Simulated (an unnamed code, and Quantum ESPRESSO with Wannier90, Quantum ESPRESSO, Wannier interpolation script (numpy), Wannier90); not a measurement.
## SrHg in the unnamed code and in Quantum ESPRESSO with Wannier90

The same cell of SrHg goes through two programs. Which numbers are robust?

Program: unnamed code, and Quantum ESPRESSO with Wannier90. Level of theory: PBE, plane waves, spinors with spin–orbit coupling; Wannier interpolation. Results are calculated unless marked as measured.

## Step 1: The structure

The structure is cubic, space group Pm-3m (No. 221). The conventional cell has a = 3.955 Å, b = 3.955 Å, c = 3.955 Å, α = 90.00°, β = 90.00°, γ = 90.00°. Nearest to Sr lie 8 Hg at 3.43 Å. Nearest to Hg lie 8 Sr at 3.43 Å. Farther neighbours are not listed.

The cell is taken from the Crystallography Open Database. 

## Step 2: The state with spin–orbit coupling, the unnamed code

A spin Hall current needs spin–orbit coupling here, so the states are spinors from the start. The run fixes the density and the energy scale for the windows of the Wannier step. A path through the zone is solved too, as a test for the model.

input.yaml reads:

```yaml
crystal:
  lattice:
    - [3.955, 0.0, 0.0]
    - [0.0, 3.955, 0.0]
    - [0.0, 0.0, 3.955]
  atoms:
    - { symbol: Sr, position: [0.5, 0.5, 0.5] }
    - { symbol: Hg, position: [0.0, 0.0, 0.0] }
kpoints:
  mp_grid: { grid: [5, 5, 5] }
  band_path:
    path:
      - [0.0, 0.0, 0.0]
      - [0.0, 0.5, 0.0]
      - [0.5, 0.5, 0.0]
      - [0.0, 0.0, 0.0]
      - [0.5, 0.5, 0.5]
      - [0.0, 0.5, 0.0]
    npoints: 15
scf:
  occupations: { method: fermi_dirac, width: 0.05 }
  n_extra_bands: 24
  max_iter: 120
hamiltonian:
  xc: pbe
magnetization:
  noncollinear: true
  spin_orbit: true
output:
  write_bands: true
  eigenvalues: true
checkpoint:
  write: ck
```

Command:

```console
$ dft run input.yaml --threads 2 --pin off --max-ram 6144MiB --backend cpu --events-out ev --progress --plain --runs-dir out
```

Numbers of over 12 decimals in the logs are rounded to 6 here.

Log:

```text
scf.n_extra_bands = 24 over 30 filled bands (N_el = 30.0): the run solves 54 bands
Engine: dft, aarch64-unknown-linux-gnu
Pseudopotentials: kind: paw_fr
Pseudopotential: Sr, paw_fr, valence charge 10, recommended cutoff 420 eV (normal), Sr.paw#standard-fr
Pseudopotential: Hg, paw_fr, valence charge 20, recommended cutoff 420 eV (normal), Hg.paw#standard-fr
Functional definition: PBE
[...]
k-point 0: bands = [... 26 lower, 4.3008, 4.3008, 12.1677, 12.1677, 12.1677, 12.1677, 13.6842, 13.6842, ... 20 higher]
  k-point 1: bands = [... 26 lower, 4.2881, 4.2881, 11.0093, 11.0093, 12.1864, 12.1864, 13.3251, 13.3251, ... 20 higher]
  k-point 2: bands = [... 26 lower, 5.5227, 5.5227, 8.6083, 8.6083, 12.2192, 12.2192, 12.6378, 12.6378, ... 20 higher]
  k-point 9: bands = [... 26 lower, 7.1621, 7.1621, 9.6535, 9.6535, 10.1787, 10.1787, 11.0980, 11.0980, ... 20 higher]
[key lines of the parts left out:]
SCF converged after 8 iterations
Magnetization: |M| = 0.0000 μB,  M = (+0.0000, +0.0000, +0.0000) μB
Free energy (F): -17400.097109 eV
Fermi energy:    10.551579 eV
```

Run time: 18 s. Hardware: 2 threads of Arm Neoverse V2, shared host; peak memory 0.51 GiB; 37 s of CPU time.

Read from the output:

```yaml
fermi_energy: 10.55 eV
```

The run, held to time reversal, converged; its Fermi energy lies at 10.55 eV on this program's zero.

## Step 3: Wannier functions

Hall sums need up to millions of k-points, far too many to solve directly. Wannier functions carry the Hamiltonian from a coarse mesh to any point. States in the frozen window are kept exactly on the mesh, and the wide outer window gives the s and p orbitals states to project on.

Trial orbitals: Sr 5s, Sr 5p, Sr 4d, Hg 6s, Hg 6p and Hg 5d (36 spinor functions). The windows are counted from the Fermi energy of the run before: outer to 25.2 eV above it, frozen to 3.0 eV.

input.yaml, the sections that differ from step 2:

```yaml
kpoints:
  mp_grid: { grid: [5, 5, 5] }
checkpoint:
  read: ck
output:
  wannier:
    kmesh: [4, 4, 4]
    projections:
      - { species: Sr, l: s, shell: 5 }
      - { species: Sr, l: p, shell: 5 }
      - { species: Sr, l: d, shell: 4 }
      - { species: Hg, l: s, shell: 6 }
      - { species: Hg, l: p, shell: 6 }
      - { species: Hg, l: d, shell: 5 }
    seedname: w
    disentanglement: { window: [2.18, 35.8], frozen_window: [2.18, 13.55] }
# crystal, scf, hamiltonian, magnetization: as in step 2
```

Log:

```text
Sr: the file doesn't list 4d, so it is added from the neutral free atom; the dataset's partial waves leave at most 4.5e-5 of an orbital's norm unspanned inside its sphere
Sr: the file doesn't list 5p, so it is added from the neutral free atom; the dataset's partial waves leave at most 1.3e-4 of an orbital's norm unspanned inside its sphere
[...]
k-point 0: bands = [... 26 lower, 4.3009, 4.3009, 12.1677, 12.1677, 12.1677, 12.1677, 13.6842, 13.6842, ... 20 higher]
  k-point 1: bands = [... 26 lower, 4.2882, 4.2882, 11.0093, 11.0093, 12.1864, 12.1864, 13.3251, 13.3251, ... 20 higher]
  k-point 2: bands = [... 26 lower, 5.5228, 5.5228, 8.6083, 8.6083, 12.2192, 12.2192, 12.6378, 12.6378, ... 20 higher]
  k-point 9: bands = [... 26 lower, 7.1622, 7.1622, 9.6535, 9.6535, 10.1787, 10.1787, 11.0980, 11.0980, ... 20 higher]
[key lines of the parts left out:]
SCF converged after 3 iterations
Magnetization: |M| = 0.0000 μB,  M = (+0.0000, +0.0000, +0.0000) μB
Free energy (F): -17400.097109 eV
Fermi energy:    10.551586 eV
```

Wall time 36 s (2 threads); peak memory 0.79 GiB.

The run wrote the overlaps, projections and energies for the next step.

## Step 4: Sums over the zone

Now the model is summed over the zone. Several meshes show the convergence; the finer ones use the symmetry of the state to skip equivalent points.

A script picks the subspace from the projections, lowers the spread by a short descent, and takes spin and orbital operators from the orthonormalised projections. Pairs of states closer than 0.02 eV are damped in the spin and orbital sums (the key broadening serves the optics alone). Meshes are rounded to multiples of the Wannier mesh, and the results are averaged over the point group, which imposes its zeros and equalities. The tops of the windows are set anew from the energies on the Wannier mesh. The key l_leaves_out drops the listed p shells from the orbital operator. 

berry.in reads:

```
seed = w
model = projections
fermi_energy = 10.55158
temperature = 100
threads = 2
electrons = 14
meshes = 24 24 24  52 52 52  80 80 80
reduce_mesh = true
outer_window = 2.18 35.67
frozen_window = 2.18 13.55
subspace_iterations = 15
spread_steps = 150
start = atomic
l_leaves_out = 2 5  # p shells of the metals
broadening = 0.2
bands_file = bands.tsv
path = 0 0 0  0 0.5 0  0.5 0.5 0  0 0 0  0.5 0.5 0.5  0 0.5 0
check_window = 1.5
```

Command:

```console
$ python berry.py berry.in
```

Log:

```text
Wannier interpolation of Berry-phase quantities

 bands 86, functions 36, k-points 64 (4 4 4), neighbours 6
 states in the outer window: 64 to 68; frozen: 16 to 20
 subspace: Omega_I = 43.0301 A^2 after 15 iterations; least singular value of the projections 8.36e-02; spread descent 41 steps; share on the trial orbitals 0.9900
 total spread 69.9123 A^2
   n      centre (A)                     spread (A^2)
   1    1.9775    1.9775    1.9775     2.5525
   2    1.9775    1.9774    1.9775     2.5525
   3    1.9775    1.9775    1.9776     3.3507
   4    1.9775    1.9775    1.9776     3.3507
   5    1.9776    1.9775    1.9775     3.3512
   6    1.9775    1.9775    1.9775     3.3512
[...]
sums are averaged over 96 operations of the point group (48 with time reversal)
 Fermi level of the model for 14 electrons at 100 K: 10.5551 eV (+4 meV from the typed one)

 bands on the path within 1.5 eV of the Fermi level: miss against the run's own, r.m.s. 18.0 meV, largest 61 meV (448 levels)
 model ready after 10 s

 anomalous Hall conductivity at the Fermi level (S/cm)
   mesh            T = 0: yz          zx          xy    |  T: yz          zx          xy       seconds   points summed
   24   24   24          0.0         0.0         0.0  |         0.0         0.0         0.0      17.9     13824
   52   52   52          0.0         0.0         0.0  |         0.0         0.0         0.0       7.0      5376
   80   80   80          0.0         0.0         0.0  |         0.0         0.0         0.0      23.5     18304
 mesh 24 24 24: spin Hall z:xy x:yz y:zx     -53.5     -53.5     -53.5; orbital     985.0     985.0     985.0; Nernst   0.000   0.000   0.000
 mesh 52 52 52: spin Hall z:xy x:yz y:zx     -54.9     -54.9     -54.9; orbital     988.6     988.6     988.6; Nernst   0.000   0.000   0.000
 mesh 80 80 80: spin Hall z:xy x:yz y:zx     -54.5     -54.5     -54.5; orbital     988.7     988.7     988.7; Nernst   0.000   0.000   0.000
 largest part removed by the averaging on the shifted mesh 24 24 24 (noise of model and mesh): ahc 0, shc 1, ohc 6

 at the Fermi level, T = 100 K: states below 14.000, density of states 1.215 /eV a cell
[...]
plasma energies xx yy zz (eV):    4.560    4.560    4.560
[...]
spin Hall conductivity ((hbar/e) S/cm); rows current, columns field
   x         0.0        0.0        0.0
             0.0        0.0      -54.5
             0.0       54.5        0.0
   y         0.0        0.0       54.5
             0.0        0.0        0.0
           -54.5        0.0        0.0
   z         0.0      -54.5        0.0
            54.5        0.0        0.0
             0.0        0.0        0.0
 orbital (atom-centred) Hall conductivity ((hbar/e) S/cm); rows current, columns field
   x         0.0        0.0        0.0
             0.0        0.0      988.7
             0.0     -988.7        0.0
   y         0.0        0.0     -988.7
             0.0        0.0        0.0
           988.7        0.0        0.0
   z         0.0      988.7        0.0
          -988.7        0.0        0.0
             0.0        0.0        0.0
[...]
done after 58 s
```

The job ended after 59 s (2 threads; peak memory 0.33 GiB).

The model follows the run's bands within 1.5 eV of the Fermi energy to 18 meV r.m.s. and 61 meV at worst, inside the 50 and 400 meV that were set as limits.

On the meshes from coarse to fine the spin Hall component z:xy at 100 K reads -54, -55 and -54 (hbar/e) S/cm. The last step changes it by under 1 %, so at the Fermi energy the sum has settled for this model.

T = 100 K, mesh [80, 80, 80]. The spin Hall conductivity, z:xy = x:yz = y:zx by shift of the Fermi energy, zero at the neutral filling:

shift of the Fermi energy (eV), spin Hall conductivity, z:xy = x:yz = y:zx ((hbar/e) S/cm) and a bar from the least value:
```
    -1.50          2 ###############
    -1.40          3 ###############
    -1.30          8 ###############
    -1.20         24 ################
    -1.10         48 ##################
    -1.00         71 ####################
    -0.90         87 ######################
    -0.80         94 ######################
    -0.65         16 ################
    -0.55        -83 #######
    -0.45       -142 ##
    -0.35       -165 
    -0.25       -149 #
    -0.15       -122 ####
    -0.05        -81 #######
     0.00        -54 ##########
     0.05        -20 #############
     0.15         92 ######################
     0.25        143 ###########################
     0.35        165 #############################
     0.45        177 ##############################
     0.55        180 ##############################
     0.65        177 ##############################
     0.80        162 ############################
     0.90        138 ##########################
     1.00        102 #######################
     1.10         52 ###################
     1.20         31 #################
     1.30         13 ###############
     1.40        -12 #############
     1.50        -23 ############
```

## Step 5: The state with spin–orbit coupling, Quantum ESPRESSO

The second program starts from the same cell.

scf.in reads:

```
&control
  calculation = 'scf', prefix = 'w', outdir = './tmp', pseudo_dir = './pseudo'
/
&system
  ibrav = 0, nat = 2, ntyp = 2
  ecutwfc = 58
  occupations = 'smearing', smearing = 'fd', degauss = 0.003675
  nbnd = 55
  noncolin = .true., lspinorb = .true.
/
&electrons
  conv_thr = 1e-09, mixing_beta = 0.4, mixing_mode = 'plain', electron_maxstep = 100
/
CELL_PARAMETERS angstrom
 3.95500000 0.00000000 0.00000000
 0.00000000 3.95500000 0.00000000
 0.00000000 0.00000000 3.95500000
ATOMIC_SPECIES
 Sr 1.0 Sr.upf
 Hg 1.0 Hg.upf
ATOMIC_POSITIONS crystal
 Sr 0.50000000 0.50000000 0.50000000
 Hg 0.00000000 0.00000000 0.00000000
K_POINTS automatic
 5 5 5 0 0 0
```

Command:

```console
$ OMP_NUM_THREADS=1 mpirun -n 2 pw.x -nk 2 -in scf.in > scf.out
```

Log:

```text
[excerpt: banner, timings and solver notes left out]
Program PWSCF v.7.5 starts
     bravais-lattice index     =            0
     lattice parameter (alat)  =       7.4739  a.u.
     unit-cell volume          =     417.4804 (a.u.)^3
     number of atoms/cell      =            2
     number of atomic types    =            2
     number of electrons       =        30.00
     number of Kohn-Sham states=           55
[...]
Called by electrons:
     Called by c_bands:
     Called by *egterg:
     Called by h_psi:
     General routines
     Parallel routines
=------------------------------------------------------------------------------=
   JOB DONE.
=------------------------------------------------------------------------------=
=------------------------------------------------------------------------------=
   JOB DONE.
=------------------------------------------------------------------------------=
[key lines of the parts left out:]
!    total energy              =    -402.27988634 Ry
the Fermi energy is    10.6116 ev
convergence has been achieved in   8 iterations
```

Read from the output:

```yaml
fermi_energy: 10.61 eV
```

The run, held to time reversal, converged; its Fermi energy lies at 10.61 eV on this program's zero.

## Step 6: Non-self-consistent run

This interface needs every point of a uniform mesh, without symmetry, and many empty states for the outer window.

nscf.in reads:

```
&control
  calculation = 'nscf', prefix = 'w', outdir = './tmp', pseudo_dir = './pseudo', verbosity = 'low'
/
&system
  ibrav = 0, nat = 2, ntyp = 2
  ecutwfc = 58
  occupations = 'smearing', smearing = 'fd', degauss = 0.003675
  nbnd = 90
  noncolin = .true., lspinorb = .true.
  nosym = .true., noinv = .true.
/
&electrons
  conv_thr = 1e-09, mixing_beta = 0.4, mixing_mode = 'plain', electron_maxstep = 100, diago_full_acc = .true.
/
CELL_PARAMETERS angstrom
 3.95500000 0.00000000 0.00000000
 0.00000000 3.95500000 0.00000000
 0.00000000 0.00000000 3.95500000
ATOMIC_SPECIES
 Sr 1.0 Sr.upf
 Hg 1.0 Hg.upf
ATOMIC_POSITIONS crystal
 Sr 0.50000000 0.50000000 0.50000000
 Hg 0.00000000 0.00000000 0.00000000
K_POINTS crystal
64
 0.0000000000 0.0000000000 0.0000000000 0.01562500
 0.0000000000 0.0000000000 0.2500000000 0.01562500
 0.0000000000 0.0000000000 0.5000000000 0.01562500
 ... (the rest of the uniform mesh)
```

Command:

```console
$ OMP_NUM_THREADS=1 mpirun -n 2 pw.x -nk 2 -in nscf.in > nscf.out
```

Log:

```text
[excerpt: banner, timings and solver notes left out]
[banner, memory and clock lines left out]
     bravais-lattice index     =            0
     lattice parameter (alat)  =       7.4739  a.u.
     unit-cell volume          =     417.4804 (a.u.)^3
     number of atoms/cell      =            2
     number of atomic types    =            2
     number of electrons       =        30.00
     number of Kohn-Sham states=           90
     kinetic-energy cutoff     =      58.0000  Ry
     charge density cutoff     =     232.0000  Ry
[...]
24.1653  24.1653  27.8651  27.8651  28.2597  28.2597  28.3117  28.3117
    29.1038  29.1038  29.6264  29.6264  29.6320  29.6320  30.9419  30.9419
    33.9850  33.9850  34.0124  34.0124  35.3841  35.3841  35.6446  35.6446
    37.4069  37.4069  37.6027  37.6027  37.7951  37.7951  38.2224  38.2224
    39.0436  39.0436
     the Fermi energy is    10.7410 ev
     (compare with:    10.6116 eV, computed in scf)
     XML data file, pseudopotentials, collected wavefunctions
```

## Step 7: The interface to Wannier90

Overlaps between neighbouring points give spreads and the position operator; the spin matrices serve the spin current.

pw2wan.in reads:

```
&inputpp
  outdir = './tmp', prefix = 'w', seedname = 'w'
  write_mmn = .true., write_amn = .true., write_spn = .true., spn_formatted = .true.
/
```

Command:

```console
$ OMP_NUM_THREADS=1 mpirun -n 2 pw2wannier90.x -in pw2wan.in > pw2wannier90.out
```

Log:

```text
[excerpt: banner, timings and solver notes left out]
[banner, memory and clock lines left out]
     Reading nscf_save data
     ./tmp/w.save/
     IMPORTANT: XC functional enforced from input :
     Exchange-correlation= PBE
                           (   1   4   3   4   0   0   0)
     Any further DFT definition will be discarded
     Please, verify this is what you really want
     Reading collected, re-writing distributed wavefunctions
      Spin CASE ( non-collinear )
  Wannier mode is: standalone
  -----------------
  *** Reading nnkp
  -----------------
[...]
0.500000    0.500000    0.500000  1  1  1    1.000000
[... cut ...]
  *** Compute  A projections
  Number of local k points =       64
  AMN calculated
  ---------------
  *** Compute  M
  ---------------
  Number of local k points =       64
  MMN calculated
  ------------------
  *** Compute  Spin
  ------------------
  Number of local k points =       64
  SPIN calculated
  *** Orbital terms are not computed
  *** SHC terms are not computed
  ----------------
  *** Write bands
  ----------------
  *** Plot info is not printed
  *** Parity info is not printed
  ------------
  *** Stop pp
  ------------
     Internal routines:
     Internal routines:
```

## Step 8: Subspace and localisation

Wannier90 first disentangles the subspace, then fixes the gauge.

w.win reads:

```
num_wann = 36
num_bands = 74
exclude_bands = 1-16
dis_win_max = 37.18
dis_froz_max = 13.61
dis_num_iter = 200
dis_conv_tol = 1e-7
dis_mix_ratio = 0.8
num_iter = 200
conv_tol = 1e-6
conv_window = 4
num_print_cycles = 50
guiding_centres = true
spinors = true
spn_formatted = true
write_u_matrices = true
begin projections
f=0.500000,0.500000,0.500000:s;p;d
f=0.000000,0.000000,0.000000:s;p;d
end projections
begin unit_cell_cart
ang
 3.95500000 0.00000000 0.00000000
 0.00000000 3.95500000 0.00000000
 0.00000000 0.00000000 3.95500000
end unit_cell_cart
begin atoms_frac
Sr 0.50000000 0.50000000 0.50000000
Hg 0.00000000 0.00000000 0.00000000
end atoms_frac
mp_grid = 4 4 4
begin kpoints
 0.0000000000 0.0000000000 0.0000000000
 0.0000000000 0.0000000000 0.2500000000
 0.0000000000 0.0000000000 0.5000000000
 ... (the rest of the uniform mesh)
end kpoints
```

Command:

```console
$ OMP_NUM_THREADS=1 mpirun -n 2 wannier90.x w > wannier90.out
```

Log:

```text
[excerpt: banners, tables of k-points and intermediate centres left out]
                                    SYSTEM
                                    ------
                              Lattice Vectors (Ang)
                    a_1     3.955000   0.000000   0.000000
                    a_2     0.000000   3.955000   0.000000
                    a_3     0.000000   0.000000   3.955000
                   Unit Cell Volume:      61.86421  (Ang^3)
                        Reciprocal-Space Vectors (Ang^-1)
                    b_1     1.588669   0.000000   0.000000
[...]
 All done: wannier90 exiting
```

Read from the output:

```
gauge-invariant spread : 42.28 Å²
diagonal spread        : 0.001691 Å²
off-diagonal spread    : 9.372 Å²
total spread           : 51.65 Å²
```

Interpolated by postw90 (geninterp) along a path through the zone, the model misses the run's bands near the Fermi energy by 24 meV r.m.s. (65 meV at most).

[end of part 1 of 2]

[Logs and program files are shortened in this print: banners, set-up blocks, solver, clock and traceback lines can be left out without a mark of their own.]

[Logs are printed without paths, hosts, clocks, repeated set-up lines and the standing remarks that a program may print on its own settings, such as how far it seeks lower states.]

[Hosts, paths, dates, database ids (printed as entryN), source tags and the programs' standing remarks are cut or masked in the printed files.]

[Where a cell is said to come from a database of computed structures, the database is the Materials Project.]

[Lattice constants of own cells that a recipe calls measured were typed without a cited source.]
